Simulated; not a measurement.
# BP (F-43m): V_B-C_P, q = +1, part 2 of 2

How does the lattice of BP (F-43m) respond to V_B-C_P at charge +1, and which states lie at the filling edge? The model is a cell of 54 host atoms with 1 site emptied and C put on another atom's site.

Plane-wave PAW DFT, r2SCAN; relaxation and single points of a defect supercell at fixed charge in a uniform background.

So far: Set-up; Relaxation, r2SCAN.

### 3. Single point on the relaxed structure

Level of this step: plane-wave PAW DFT, r2SCAN; single point of a charged defect supercell on the structure relaxed with r2SCAN; PAW set soft_1.

This run also reports how far each state near the gap is spread, and the spin density at the nuclei.

qp1_M1.point/input.yaml reads:

```yaml
crystal:
  checkpoint: "../qp1_M1.relax.run"
  host: checkpoint
total_charge: 1
basis:
  ecutwfc: 500
  xc_grid: 2
hamiltonian:
  xc: r2scan
  pseudopotentials: { kind: paw, paw: { folder: soft_1 } }
kpoints:
  mp_grid: { grid: [2, 2, 2], shift: [0.5, 0.5, 0.5] }
magnetization:
  spin_polarized: true
  initial_magnetization: 1
  spin_locking: { lock_magnetization: hard }
scf:
  occupations: { method: fermi_dirac, width: 0.01 }
  max_iter: 80
output:
  forces: true
  eigenvalues: true
  charged_corrections:
    epsilon: 9.31
    static_epsilon: 9.42
    defect_position: [0.625, 0.291667, 0.625]
  eigenstates: { localisation: true }
  populations: true
  efg: {}
checkpoint:
  read: "../qp1_M1.relax.run"
  write: "../qp1_M1.point.run"
  compress: false
  write_wavefunctions: false
  write_every: 100000
```

Started as:

```bash
dft run input.yaml --threads 4 --pin off --max-ram 7536MiB --backend cpu --events-out ev --progress --plain --runs-dir out
```

Numbers of over 12 decimals in the logs are rounded to 6 here.

What it wrote:

```text
[...]
crystal.checkpoint: the structure is that of <dir>, a `relax` run, at its step 6: its result, under r2scan at a charge of 1 e; 53 atoms read, 0 with a starting moment; crystal.structure_sha256 for this input is
[...]
Crystal: 53 atoms, lattice volume = 630.129 Å³
Basis set: ecut = 500 eV, 16049 PW (Γ), exchange–correlation on 144×144×144 points (8 copies of the dense FFT grid, shifted against one another)
Bands: 159, of which v1, the nominal top of the filled ones, is band 106 counted from 1 (105 counted from 0)
Symmetry: 1 space group operations
[...]
k-points: 4 of 8 (time reversal used)
[...]
Stability of the state it starts from, as read at its close in the collinear treatment: not read, because the mixer in use, unlike msr1, does not test its closes by its own steps (another_mixer); its run was given moments
Starting moments: Σ|m| = 1 μB on 53 of 53 sites; this step starts from the density that it was given
[...]
SCF iter  42: F=—  HF=-24089.556520 eV  |F-HF|=—  |Δ(HF+E_count)|=   4.72e-7  Δρ=3.75e-6 (↑1.34e-6 ↓3.75e-6)  dr2=3.63e-7  dr2_τ=9.07e-10  dr2_m=1.30e-8  M=1.000 μB ∫|m|=1.098 μB  ethr=1.04e-9  ⟨swp⟩=10.8  Hψ=7675  notcnv=0
[...]
iteration 42: the SCF's residuals had fallen too slowly under its mixing. It goes on by minimising its free energy, and can end on another state than longer mixing would; [...]
SCF iter  43: F=—  HF=-24089.556520 eV  |F-HF|=—  |Δ(HF+E_count)|=   8.80e-9  Δρ=9.06e-7 (↑9.06e-7 ↓7.29e-7)  dr2=4.38e-8  dr2_τ=1.53e-10  dr2_m=5.68e-10  M=1.000 μB ∫|m|=1.098 μB  ethr=4.74e-11  ⟨swp⟩=2.9  Hψ=6064  notcnv=0
[...]
SCF iter  46: F=-24089.556520 eV  HF=-24089.556520 eV  |F-HF|=2.69e-10  |Δ(HF+E_count)|=    0.00e0  Δρ=1.28e-7 (↑9.33e-8 ↓1.28e-7)  dr2=4.90e-10  dr2_τ=2.68e-12  dr2_m=3.45e-11  M=1.000 μB ∫|m|=1.098 μB  ethr=1.00e-12  ⟨swp⟩=1.1  Hψ=3587  notcnv=0
SCF 1 converged in 46 iterations: F = -24089.556520 eV  dr2 = 4.90e-10
[...]
at 5 of the mixer's solves, the last at iteration 30, it left a direction of its history that read negative out of its fit and stepped the other way along it
SCF converged after 46 iterations
Stability not told: the lowest value that the SCF's own minimisation read on its close, 1.1e-1 (residual 2.8e-3), is positive but too near zero to vouch for directions that it does not look along, and a probe of this close did not settle it: no lower mode is [...]
Magnetization: 1.0000 μB (106.0000 up, 105.0000 down)
Absolute magnetization: 1.1006 μB (∫|ρ↑−ρ↓|, with the PAW one-centre terms)
[...]
Per-site moments (μB) at R_I (Å): [(0.00206075, 0.808646), (0.010730, 0.805172), (0.00284974, 0.804452), [... 50 left out ...]
Free energy (F): -24089.556520 eV
[...]
Internal energy: -24089.552706 eV  (E = F + TS)
E sigma→0 (E₀):  -24089.554613 eV
Entropy (-TS):   -0.003814 eV (-0.072 meV/atom)
Fermi energy:    8.786920 (↑ 9.192229, ↓ 8.368466) eV
[...]
--- Forces (eV/Å), atoms counted from 1 ---
  atom   1  B     -0.02560296    -0.00857505    -0.00788015
  atom   2  P     -0.03626614    -0.07189476    -0.04199007
  [... 3 atoms left out ...]
  atom   6  P      0.00075967     0.02501183     0.00117116
  [... 3 atoms left out ...]
  atom  10  P      0.00396740    -0.00455056     0.02574303
  [... 11 atoms left out ...]
  atom  22  C     -0.05716943    -0.04149807    -0.04030934
  [... 1 atom left out ...]
  atom  24  P     -0.15640344    -0.00258771    -0.04298526
  [... 1 atom left out ...]
  atom  26  P      0.03571708    -0.00238368     0.00232225
  [... 1 atom left out ...]
  atom  28  P     -0.15110897    -0.05373002     0.00282942
  atom  29  B      0.09038605     0.08323484     0.08280460
  [... 10 atoms left out ...]
  atom  40  P      0.00665069    -0.07083660    -0.07298953
  atom  41  B      0.08225980     0.05655630     0.07222979
  [... 3 atoms left out ...]
  atom  45  B      0.07770187     0.06676380     0.05486542
  [... 8 atoms left out ...]
  max |Σ_I F_I| component: 9.33e-4 eV/Å
--- PAW observables at the nuclei: V_zz in 10²¹ V/m², potentials from the cell's mean, atoms counted from 1 ---
  [... 10 lines on atoms farther from the defect left out ...]
  atom   6  P  V_zz =    -0.888366   η = 0.3047   by run symmetry: allowed
            electrostatic potential = -1494.691339 V   contact ρ = 16084.504347 e/Å³   contact ρ_s (e/Å³): all electrons +0.019305, valence +0.017731
  [... 6 lines on atoms farther from the defect left out ...]
  atom  10  P  V_zz =    -0.885384   η = 0.3023   by run symmetry: allowed
[...]
atom  22  C  V_zz =    +7.141049   η = 0.0064   by run symmetry: allowed
[...]
atom  24  P  V_zz =    +5.627008   η = 0.0243   by run symmetry: allowed
[...]
atom  26  P  V_zz =    -0.899345   η = 0.2232   by run symmetry: allowed
[...]
atom  28  P  V_zz =    +5.602371   η = 0.0237   by run symmetry: allowed
[...]
atom  29  B  V_zz =    -0.741187   η = 0.1296   by run symmetry: allowed
[...]
atom  40  P  V_zz =    +6.346632   η = 0.0035   by run symmetry: allowed
[...]
atom  41  B  V_zz =    -0.744003   η = 0.1169   by run symmetry: allowed
[...]
atom  45  B  V_zz =    -0.745418   η = 0.1215   by run symmetry: allowed
[...]
--- Charged-cell corrections in eV (Makov–Payne, q = +1.000 e, ε = 9.310 of the electrons, 9.420 with the ions) ---
[...]
E_corr1          = +0.260537  (monopole, q²α_M/2εL)
  F Makov-Payne    = n/a  (the rows are of the electrons' constant alone; dft place-levels tells what screens the charge)
[...]
--- Band table (eV; the first three rows and the last of 8) ---
[...]
[... further k-points left out ...]
--- Löwdin populations: 53 sites ---
  site symbol       q [e]    m [muB]
     0      B      3.6241     0.0030
     1      P      4.2661     0.0229
  [... 3 atoms left out ...]
     5      P      4.3191     0.0046
  [... 3 atoms left out ...]
     9      P      4.3191     0.0046
  [... 11 atoms left out ...]
    21      C      4.0870     0.0158
  [... 1 atom left out ...]
    23      P      4.4348     0.2992
  [... 1 atom left out ...]
    25      P      4.3191     0.0020
  [... 1 atom left out ...]
    27      P      4.4360     0.2980
    28      B      3.3832     0.0026
  [... 10 atoms left out ...]
    39      P      4.4314     0.1202
    40      B      3.3839     0.0060
  [... 3 atoms left out ...]
    44      B      3.3837     0.0060
  [... 8 atoms left out ...]
  spilling = 0.008214 (of n_electrons = 211.000000)
```

The job ended after 12 min (4 threads of Arm Neoverse V2, shared host; peak memory 4 GiB; 46 min of CPU time).

The column dr2 measures how far the density is from self-consistency, as an energy; F and HF (Harris–Foulkes) agree once it is small.

States next to the filling edge at the first k-point, on the run's own zero (eigenstates.tsv). The participation number counts the atoms that a state is spread over, of 53; bands count from 0.

```
spin  band  energy (eV)  occupation  participation  largest share on  share
down    99        7.447        1.00           43.6                P6   0.03
down   100        7.553        1.00           43.2               P30   0.04
down   101        7.557        1.00           43.7               P46   0.04
down   102        7.642        1.00           40.9               C22   0.04
down   103        8.338        0.95           40.7                B3   0.04
down   104        8.352        0.84           41.2               B19   0.04
down   105        9.360        0.00            6.9               C22   0.36
down   106        9.754        0.00            9.2               P40   0.28
down   107        9.890        0.00            8.3               P24   0.23
down   108       10.891        0.00           50.0                P8   0.03
down   109       10.899        0.00           50.0               P49   0.03
  up    99        7.432        1.00           43.6                P6   0.03
  up   100        7.524        1.00           42.1               P42   0.04
  up   101        7.532        1.00           42.2               P30   0.05
  up   102        7.618        1.00           40.7               C22   0.05
  up   103        8.264        1.00           37.2               P24   0.05
  up   104        8.285        1.00           38.0               P40   0.06
  up   105        9.303        0.00            6.7               C22   0.36
  up   106        9.375        0.00           10.4               P24   0.20
  up   107        9.463        0.00            9.3               P40   0.29
  up   108       10.867        0.00           50.5               P49   0.03
  up   109       10.870        0.00           50.5               P18   0.03
```

Löwdin populations of the atoms near the centre, and their excess over far atoms of the same element, which can also hold differences between inequivalent host sites (the log counts sites from 0):

```
atom  distance from the centre (Å)  electrons  excess
 C22                          1.43      4.087       -
 B29                          2.28      3.383  -0.237
 B45                          2.28      3.384  -0.236
 B41                          2.29      3.384  -0.236
 P28                          2.57      4.436   0.162
 P24                          2.57      4.435   0.161
 P40                          2.58      4.431   0.157
 P10                          3.30      4.319   0.045
```

The largest moments in the atoms' spheres: P24 0.10, P28 0.10, P40 0.04, P32 0.02, C22 0.01, B50 0.01 μB.

Isotropic hyperfine couplings from the contact spin densities (Fermi contact term with core polarisation, no dipolar part), the largest:

```
atom  isotope  distance from the centre (Å)  contact spin density (e/Å³)  A (MHz)
 P28      31P                          2.57                         1.45    387.9
 P24      31P                          2.57                         1.44    386.7
 P40      31P                          2.58                        0.791    212.4
 P32      31P                          5.17                        0.496    133.1
  P2      31P                          5.16                        0.436    117.1
 P16      31P                          5.16                        0.436    117.0
 P20      31P                          4.04                        0.317     85.1
 P34      31P                          4.04                        0.317     85.0
  P4      31P                          4.03                        0.261     70.0
 P42      31P                          4.67                       0.0474     12.7
```

From the caveats of place-levels on the r2SCAN run of this state at a 2×2×2 shifted mesh, each cut to its opening words:

- charge +1 (1 μB): it parts from the run at its places by a charge that spreads by about 1.7 Å along one vector (1.4 Å or more is wide), by its potential at epsilon 9.31, taken [...]
- charge +1 (1 μB): a band-filling correction moves a carrier to the host's band edge, which changes its energy by -0.286 eV
- charge +1 (1 μB): its alignment with the host at atomic sites is doubtful: the mean over the far sites moves by -0.1138 eV from their farther parts to their nearer, more than [...]
- charge +1 (1 μB): its moments are held at its close (magnetization.spin_locking), by a field of 0.412 eV a Bohr magneton, and its energy and levels are of the state that this [...]
- charge +1 (1 μB): flagged: stability check not made

### 4. Outcome

```
charge                                                                 : +1
total moment                                                           : 1.00 μB, locked in the input
energy gained in the first finished relaxation of this state as set up : 3.38 eV, from the randomly displaced start
largest displacement from the ideal sites                              : 0.45 Å
atoms nearest to the centre                                            : C 1.43, B 2.28, B 2.28, B 2.29, P 2.57, P 2.57, P 2.58 Å
states at the filling edge                                             : filled in part
```

At charge +1 the cell relaxes by 3.38 eV from its start (a figure that depends in part on that start) in its first finished relaxation; after the last one (r2SCAN) atoms stand up to 0.45 Å from the ideal sites. place-levels (r2SCAN) holds charge +1 at 1 μB, and puts (+1/0) at -0.04 eV (with band filling) above the valence top, with a gap of 1.41 eV. The energy fell by 3.376 eV from the randomly displaced start; against the sites as typed, C22 ends farthest off, by 0.45 Å, once the mean shift is taken out. Against a neutral run at the same places, place-levels reads the difference in charge as wide (1.65 Å where it is widest against the cell, wide from 1.36 Å); the carrier so read can be that of either run. Under r2SCAN at a 2×2×2 shifted mesh, some levels at the filling edge are filled in part, under a smearing of 0.01 eV. Under r2SCAN at a 2×2×2 shifted mesh, the place-levels run that reads this state adds a band-filling term of -0.29 eV, which it does where it finds carriers beyond a band edge of the host. Under r2SCAN the spin or a carrier reads as spread out; as far as it is, those hyperfine couplings shrink as the cell grows and aren't those of a centre alone. Limits: r2SCAN makes the gap too small and tends to spread out bound carriers; force components of up to 0.22 eV/Å remain in a run at the final settings.

[Logs are printed without paths, hosts, clocks, repeated set-up lines and the standing remarks that a program may print on its own settings, such as how far it seeks lower states.]

[Hosts, paths, dates, database ids (printed as entryN), source tags and the programs' standing remarks are cut or masked in the printed files.]

[A defect's name tells the site on which it was built; relaxed atoms can leave that site.]

[For some hosts the program warned that the k-mesh of the response run may be too coarse for force constants and the static dielectric constant; such warnings are not shown here.]
